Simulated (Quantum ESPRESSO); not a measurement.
# The (111) face of fcc Sr (6-atom slab): surface electronic structure, part 7 of 8

Wanted: the bands by layer, the work function or ionisation potential, and valence spectra of the (111) face of fcc Sr (6-atom slab).

Quantum ESPRESSO 7.5; DFT, PBE, plane waves, ultrasoft GBRV pseudopotentials, scalar-relativistic (the session's first sound run).

So far, work function, upper face (eV): step 7 (planar potential and vacuum level) 2.58.

## 9. With spin–orbit coupling: self-consistent run

This step: DFT, PBE, plane waves, norm-conserving PseudoDojo pseudopotentials, with spin-orbit coupling (Quantum ESPRESSO 7.5).

Spin–orbit coupling splits and shifts levels of heavy atoms, so the bands are solved again with spinors.

scf.in reads:

```
&control
  calculation = 'scf'
  prefix = 'pes'
  outdir = './tmp'
  pseudo_dir = './pp'
  tprnfor = .true.
/
&system
  ibrav = 0
  nat = 6
  ntyp = 1
  ecutwfc = 68.0
  ecutrho = 272.0
  occupations = 'smearing'
  nbnd = 96
  smearing = 'fd'
  degauss = 0.00367
  noncolin = .true.
  lspinorb = .true.
/
&electrons
  conv_thr = 3.6e-08
  mixing_beta = 0.3
  electron_maxstep = 120
  mixing_mode = 'local-TF'
/
ATOMIC_SPECIES
Sr 87.6200 Sr.upf
CELL_PARAMETERS angstrom
 4.302532440 0.000000000 0.000000000
 2.151266220 3.726100660 0.000000000
 0.000000000 0.000000000 33.565015060
ATOMIC_POSITIONS crystal
Sr 0.000000000 0.000000000 0.755636140
Sr 0.333333330 0.333333330 0.655598140
Sr 0.666666670 0.666666670 0.552331320
Sr 1.000000000 0.000000000 0.447668680
Sr 0.333333330 0.333333330 0.344401860
Sr 0.666666670 0.666666670 0.244363860
K_POINTS automatic
12 12 1 0 0 0
```

Launch:

```
OMP_NUM_THREADS=1 mpirun -n 4 pw.x -nk 4 -in scf.in > scf.out
```

What it wrote:

```text
[banner, memory and clock lines left out]
Program PWSCF v.7.5 starts

          URL

     Message from routine setup:
     using ibrav=0 with symmetry is DISCOURAGED, use correct ibrav instead

     G-vector sticks info

     bravais-lattice index     =            0
     lattice parameter (alat)  =       8.1306  a.u.
     unit-cell volume          =    3631.3005 (a.u.)^3
     number of atoms/cell      =            6
     number of atomic types    =            1
     number of electrons       =        60.00
     number of Kohn-Sham states=           96
     kinetic-energy cutoff     =      68.0000  Ry
     charge density cutoff     =     272.0000  Ry
     scf convergence threshold =      3.6E-08
     mixing beta               =       0.3000
     number of iterations used =            8  local-TF  mixing
     Exchange-correlation= PBE
                           (   1   4   3   4   0   0   0)
     Non magnetic calculation with spin-orbit

     celldm(1)=   8.130608  celldm(2)=   0.000000  celldm(3)=   0.000000
     celldm(4)=   0.000000  celldm(5)=   0.000000  celldm(6)=   0.000000

     crystal axes: (cart. coord. in units of alat)
               a(1) = (   1.000000   0.000000   0.000000 )
               a(2) = (   0.500000   0.866025   0.000000 )
               a(3) = (   0.000000   0.000000   7.801223 )

     reciprocal axes: (cart. coord. in units 2 pi/alat)
               b(1) = (  1.000000 -0.577351  0.000000 )
               b(2) = (  0.000000  1.154701  0.000000 )
               b(3) = (  0.000000  0.000000  0.128185 )

     PseudoPot. # 1 for Sr read from file:
     ./pp/Sr.upf
     Pseudo is Norm-conserving + core correction, Zval = 10.0
     Generated using ONCVPSP code by D. R. Hamann
     Using radial grid of 1834 points, 10 beta functions with:
                l(1) =   0
                l(2) =   0
                l(3) =   1
                l(4) =   1
                l(5) =   1
                l(6) =   1
                l(7) =   2
                l(8) =   2
                l(9) =   2
               l(10) =   2

     atomic species   valence    mass     pseudopotential
     Sr               10.00    87.62000     Sr( 1.00)

     12 Sym. Ops., with inversion, found ( 6 have fractional translation)

   Cartesian axes

     site n.     atom                  positions (alat units)
         1        Sr     tau(   1) = (   0.0000000   0.0000000   5.8948860  )
         2        Sr     tau(   2) = (   0.5000000   0.2886750   5.1144673  )
         3        Sr     tau(   3) = (   1.0000000   0.5773500   4.3088598  )
         4        Sr     tau(   4) = (   1.0000000   0.0000000   3.4923632  )
         5        Sr     tau(   5) = (   0.5000000   0.2886750   2.6867557  )
         6        Sr     tau(   6) = (   1.0000000   0.5773500   1.9063370  )

     number of k points=    19  Fermi-Dirac smearing, width (Ry)=  0.0037
                       cart. coord. in units 2pi/alat
        k(    1) = (   0.0000000   0.0000000   0.0000000), wk =   0.0069444
        k(    2) = (   0.0000000   0.0962251   0.0000000), wk =   0.0416667
        k(    3) = (   0.0000000   0.1924502   0.0000000), wk =   0.0416667
        k(    4) = (   0.0000000   0.2886753   0.0000000), wk =   0.0416667
        k(    5) = (   0.0000000   0.3849004   0.0000000), wk =   0.0416667
        k(    6) = (   0.0000000   0.4811254   0.0000000), wk =   0.0416667
        k(    7) = (   0.0000000  -0.5773505   0.0000000), wk =   0.0208333
        k(    8) = (   0.0833333   0.1443376   0.0000000), wk =   0.0416667
        k(    9) = (   0.0833333   0.2405627   0.0000000), wk =   0.0833333
        k(   10) = (   0.0833333   0.3367878   0.0000000), wk =   0.0833333
        k(   11) = (   0.0833333   0.4330129   0.0000000), wk =   0.0833333
        k(   12) = (   0.0833333  -0.6254631   0.0000000), wk =   0.0833333
        k(   13) = (   0.1666667   0.2886753   0.0000000), wk =   0.0416667
        k(   14) = (   0.1666667   0.3849004   0.0000000), wk =   0.0833333
        k(   15) = (   0.1666667  -0.6735756   0.0000000), wk =   0.0833333
        k(   16) = (   0.1666667  -0.5773505   0.0000000), wk =   0.0416667
        k(   17) = (   0.2500000  -0.7216882   0.0000000), wk =   0.0416667
        k(   18) = (   0.2500000  -0.6254631   0.0000000), wk =   0.0833333
        k(   19) = (   0.3333333  -0.5773505   0.0000000), wk =   0.0138889

     Dense  grid:   275157 G-vectors     FFT dimensions: (  45,  45, 360)

     Initial potential from superposition of free atoms

     starting charge      59.9499, renormalised to      60.0000

     negative rho (up, down):  1.934E-04 0.000E+00
     Starting wfcs are   60 randomized atomic wfcs +   36 random wfcs

     per-process dynamical memory:  1008.5 Mb

     Self-consistent Calculation

     iteration #  1     ecut=    68.00 Ry     beta= 0.30
     Davidson diagonalization with overlap
     ethr =  1.00E-02,  avg # of iterations =  8.1

     negative rho (up, down):  1.333E-08 0.000E+00

     total energy              =    -410.77794709 Ry
     estimated scf accuracy    <       0.60494858 Ry

     iteration #  2     ecut=    68.00 Ry     beta= 0.30
     Davidson diagonalization with overlap
     ethr =  1.01E-03,  avg # of iterations =  2.9

     total energy              =    -410.73836568 Ry
     estimated scf accuracy    <       0.44263097 Ry

     iteration #  3     ecut=    68.00 Ry     beta= 0.30
     Davidson diagonalization with overlap
     ethr =  7.38E-04,  avg # of iterations =  3.4

     total energy              =    -410.76913684 Ry
     estimated scf accuracy    <       0.05998791 Ry

     iteration #  4     ecut=    68.00 Ry     beta= 0.30
     Davidson diagonalization with overlap
     ethr =  1.00E-04,  avg # of iterations =  8.3

     total energy              =    -410.77331989 Ry
     estimated scf accuracy    <       0.02671724 Ry

     iteration #  5     ecut=    68.00 Ry     beta= 0.30
     Davidson diagonalization with overlap
     ethr =  4.45E-05,  avg # of iterations =  2.4

     total energy              =    -410.77349269 Ry
     estimated scf accuracy    <       0.01294786 Ry

     iteration #  6     ecut=    68.00 Ry     beta= 0.30
     Davidson diagonalization with overlap
     ethr =  2.16E-05,  avg # of iterations =  4.5

     total energy              =    -410.77267675 Ry
     estimated scf accuracy    <       0.00609611 Ry

     iteration #  7     ecut=    68.00 Ry     beta= 0.30
     Davidson diagonalization with overlap
     ethr =  1.02E-05,  avg # of iterations =  7.1

     total energy              =    -410.77232052 Ry
     estimated scf accuracy    <       0.00360169 Ry

     iteration #  8     ecut=    68.00 Ry     beta= 0.30
     Davidson diagonalization with overlap
     ethr =  6.00E-06,  avg # of iterations =  4.8

     negative rho (up, down):  6.683E-04 0.000E+00

     total energy              =    -410.77251394 Ry
     estimated scf accuracy    <       0.00119679 Ry

     iteration #  9     ecut=    68.00 Ry     beta= 0.30
     Davidson diagonalization with overlap
     ethr =  1.99E-06,  avg # of iterations =  7.1

     negative rho (up, down):  3.129E-04 0.000E+00

     total energy              =    -410.77260720 Ry
     estimated scf accuracy    <       0.00054691 Ry

     iteration # 10     ecut=    68.00 Ry     beta= 0.30
     Davidson diagonalization with overlap
     ethr =  9.12E-07,  avg # of iterations =  1.6

     negative rho (up, down):  7.192E-04 0.000E+00

     total energy              =    -410.77282095 Ry
     estimated scf accuracy    <       0.00014556 Ry

     iteration # 11     ecut=    68.00 Ry     beta= 0.30
     Davidson diagonalization with overlap
     ethr =  2.43E-07,  avg # of iterations =  5.9

     total energy              =    -410.77284499 Ry
     estimated scf accuracy    <       0.00005502 Ry

     iteration # 12     ecut=    68.00 Ry     beta= 0.30
     Davidson diagonalization with overlap
     c_bands:  2 eigenvalues not converged
     ethr =  9.17E-08,  avg # of iterations =  4.6

     negative rho (up, down):  2.285E-04 0.000E+00

     total energy              =    -410.77285649 Ry
     estimated scf accuracy    <       0.00001167 Ry

     iteration # 13     ecut=    68.00 Ry     beta= 0.30
     Davidson diagonalization with overlap
     ethr =  1.94E-08,  avg # of iterations =  4.6

     negative rho (up, down):  7.049E-05 0.000E+00

     total energy              =    -410.77285717 Ry
     estimated scf accuracy    <       0.00000124 Ry

     iteration # 14     ecut=    68.00 Ry     beta= 0.30
     Davidson diagonalization with overlap
     ethr =  2.07E-09,  avg # of iterations =  5.7

     total energy              =    -410.77285755 Ry
     estimated scf accuracy    <       0.00000055 Ry

     iteration # 15     ecut=    68.00 Ry     beta= 0.30
     Davidson diagonalization with overlap
     ethr =  9.20E-10,  avg # of iterations =  3.2

     End of self-consistent calculation

          k = 0.0000 0.0000 0.0000 ( 34535 PWs)   bands (ev):

   -34.6961 -34.6961 -34.6961 -34.6961 -34.3933 -34.3933 -34.3871 -34.3871
   -34.3169 -34.3169 -34.3169 -34.3169 -17.4276 -17.4276 -17.4276 -17.4276
   -17.1442 -17.1442 -17.1104 -17.1104 -17.0476 -17.0476 -17.0454 -17.0454
   -16.3184 -16.3184 -16.3184 -16.3184 -16.2057 -16.2057 -16.2057 -16.2057
   -16.0370 -16.0370 -15.9824 -15.9824 -15.9386 -15.9386 -15.9256 -15.9256
   -15.9123 -15.9123 -15.9010 -15.9010 -15.8589 -15.8589 -15.8588 -15.8588
    -1.3297  -1.3297  -1.1134  -1.1134  -0.7196  -0.7196  -0.1975  -0.1975
     0.3959   0.3959   0.9043   0.9043   2.3357   2.3357   2.5056   2.5056
     2.7771   2.7771   3.1943   3.1943   3.6592   3.6592   4.1619   4.1619
     4.3492   4.3495   4.3796   4.3796   4.3865   4.3866   4.4178   4.4178
     4.4623   4.4623   4.5118   4.5118   4.5458   4.5459   4.5497   4.5497
     4.5699   4.5699   4.6343   4.6347   4.6523   4.6526   4.6895   4.6896

          k = 0.0000 0.0962 0.0000 ( 34467 PWs)   bands (ev):

   -34.6955 -34.6955 -34.6955 -34.6955 -34.3926 -34.3926 -34.3866 -34.3866
   -34.3164 -34.3164 -34.3164 -34.3164 -17.4302 -17.4302 -17.4298 -17.4298
   -17.1461 -17.1461 -17.1134 -17.1134 -17.0508 -17.0508 -17.0487 -17.0487
   -16.3201 -16.3201 -16.3196 -16.3196 -16.2119 -16.2119 -16.2118 -16.2118
[...]
k = 0.0000 0.1925 0.0000 ( 34459 PWs)   bands (ev):

[...]
k = 0.0000 0.2887 0.0000 ( 34372 PWs)   bands (ev):

[...]
k = 0.0000 0.3849 0.0000 ( 34342 PWs)   bands (ev):

[...]
k = 0.0000 0.4811 0.0000 ( 34372 PWs)   bands (ev):

[...]
k = 0.0000-0.5774 0.0000 ( 34352 PWs)   bands (ev):

[...]
k = 0.0833 0.1443 0.0000 ( 34475 PWs)   bands (ev):

[...]
k = 0.0833 0.2406 0.0000 ( 34414 PWs)   bands (ev):

[...]
k = 0.0833 0.3368 0.0000 ( 34365 PWs)   bands (ev):

[...]
k = 0.0833 0.4330 0.0000 ( 34364 PWs)   bands (ev):

[...]
k = 0.0833-0.6255 0.0000 ( 34352 PWs)   bands (ev):

[...]
k = 0.1667 0.2887 0.0000 ( 34337 PWs)   bands (ev):

[...]
k = 0.1667 0.3849 0.0000 ( 34358 PWs)   bands (ev):

[...]
k = 0.1667-0.6736 0.0000 ( 34368 PWs)   bands (ev):

[...]
k = 0.1667-0.5774 0.0000 ( 34412 PWs)   bands (ev):

[...]
k = 0.2500-0.7217 0.0000 ( 34401 PWs)   bands (ev):

[...]
k = 0.2500-0.6255 0.0000 ( 34390 PWs)   bands (ev):

[...]
k = 0.3333-0.5774 0.0000 ( 34365 PWs)   bands (ev):

[...]
-16.0491 -16.0491 -16.0408 -16.0408 -16.0245 -16.0245 -15.9973 -15.9973
   -15.9599 -15.9599 -15.9511 -15.9511 -15.9451 -15.9451 -15.9404 -15.9404
     2.0102   2.0102   2.0508   2.0508   2.0553   2.0553   2.0757   2.0757
     2.1576   2.1576   2.1690   2.1690   2.3361   2.3361   2.3394   2.3394
     2.3400   2.3400   2.5870   2.5870   2.5912   2.5912   2.7792   2.7792
     2.9129   2.9129   3.0703   3.0703   3.0747   3.0747   3.2046   3.2046
     3.2173   3.2173   3.4304   3.4304   3.4733   3.4733   4.7188   4.7189
     4.7202   4.7202   5.0809   5.0809   5.1863   5.1864   5.1873   5.1874

     the Fermi energy is     2.2427 ev

!    total energy              =    -410.77285715 Ry
     estimated scf accuracy    <       0.00000001 Ry
     smearing contrib. (-TS)   =      -0.00503329 Ry
     internal energy E=F+TS    =    -410.76782385 Ry

     The total energy is F=E-TS. E is the sum of the following terms:
     one-electron contribution =   -1426.31164062 Ry
     hartree contribution      =     713.12041897 Ry
     xc contribution           =     -99.71907031 Ry
     ewald contribution        =     402.14246811 Ry

     convergence has been achieved in  15 iterations

     Forces acting on atoms (cartesian axes, Ry/au):

     atom    1 type  1   force =     0.00000000    0.00000000    0.00073300
     atom    2 type  1   force =    -0.00000000   -0.00000000   -0.00110659
     atom    3 type  1   force =     0.00000000    0.00000000   -0.00131421
     atom    4 type  1   force =     0.00000000   -0.00000000    0.00131421
     atom    5 type  1   force =     0.00000000    0.00000000    0.00110659
     atom    6 type  1   force =     0.00000000   -0.00000000   -0.00073300

     Total force =     0.002642     Total SCF correction =     0.000141

     XML data file, charge density, pseudopotentials, collected wavefunctions

                                        0.00s GPU  (     517 calls)
```

Elapsed: 16 min, on 4 MPI ranks of Intel Xeon Platinum 8488C (Sapphire Rapids), shared host; 62 min of CPU time.

This step gave:

```yaml
free_energy: -5588.8494 eV
fermi_energy: 2.243 eV
```

## 10. With spin–orbit coupling: planar potential

pp.x writes the bare plus Hartree potential and average.x takes its planar mean, whose flat part in the vacuum is the vacuum level.

pp.in reads:

```
&inputpp
  prefix = 'pes'
  outdir = './tmp'
  filplot = 'v.dat'
  plot_num = 11
/
```

average.in reads:

```
1
v.dat
1.0
400
3
3.779
```

Launch:

```
OMP_NUM_THREADS=1 pp.x -in pp.in > pp.out
OMP_NUM_THREADS=1 average.x < average.in > average.out
```

What it wrote:

```text
[banner, memory and clock lines left out]
Program POST-PROC v.7.5 starts

          URL

     ./tmp/pes.save/

     IMPORTANT: XC functional enforced from input :
     Exchange-correlation= PBE
                           (   1   4   3   4   0   0   0)
     Any further DFT definition will be discarded
     Please, verify this is what you really want

     G-vector sticks info

     Calling punch_plot, plot_num =  11
     Writing data to file  v.dat
     Message from routine chdens:
     namelist plot not found or invalid, exiting
```

The job ended after 3.9 s (1 MPI rank).

This step gave:

| Item | Value |
| --- | --- |
| work function, upper face | 2.584 eV |
| work function, lower face | 2.584 eV |

From the Fermi level. Table of planar mean, electrostatic potential by z:

z (Å), planar mean, electrostatic potential (eV) and a bar from the least value:
```
        0        2.6 ##############################
        1        2.6 ##############################
        2        2.6 ##############################
        3        2.6 ##############################
        4        2.6 ##############################
        5        2.5 ##############################
        6        2.1 #############################
        7       -0.2 #########################
        8      -13.9 ###
        9       -2.4 ######################
       10        1.3 ############################
       11       -5.8 ################
       12       -8.4 ############
       13        1.2 ############################
       14       -0.5 #########################
       15      -15.6 
       16       -0.9 ########################
       17        1.5 ############################
       18       -6.4 ###############
       19       -8.0 #############
       20        1.3 ############################
       21       -0.6 #########################
       22      -15.6 
       23       -0.7 #########################
       24        1.0 ###########################
       25      -10.3 #########
       26       -5.0 ##################
       27        1.2 ############################
       28        2.3 ##############################
       29        2.5 ##############################
       30        2.6 ##############################
       31        2.6 ##############################
       32        2.6 ##############################
       33        2.6 ##############################
```

[end of part 7 of 8]

[Logs are printed without paths, hosts, clocks, repeated set-up lines and the standing remarks that a program may print on its own settings, such as how far it seeks lower states.]

[Hosts, paths, dates, database ids (printed as entryN), source tags and the programs' standing remarks are cut or masked in the printed files.]

[Maps of the electrostatic potential energy from the unnamed code leave out the sawtooth potential of an applied field or a dipole correction, so their vacuum need not be flat; work functions include it.]
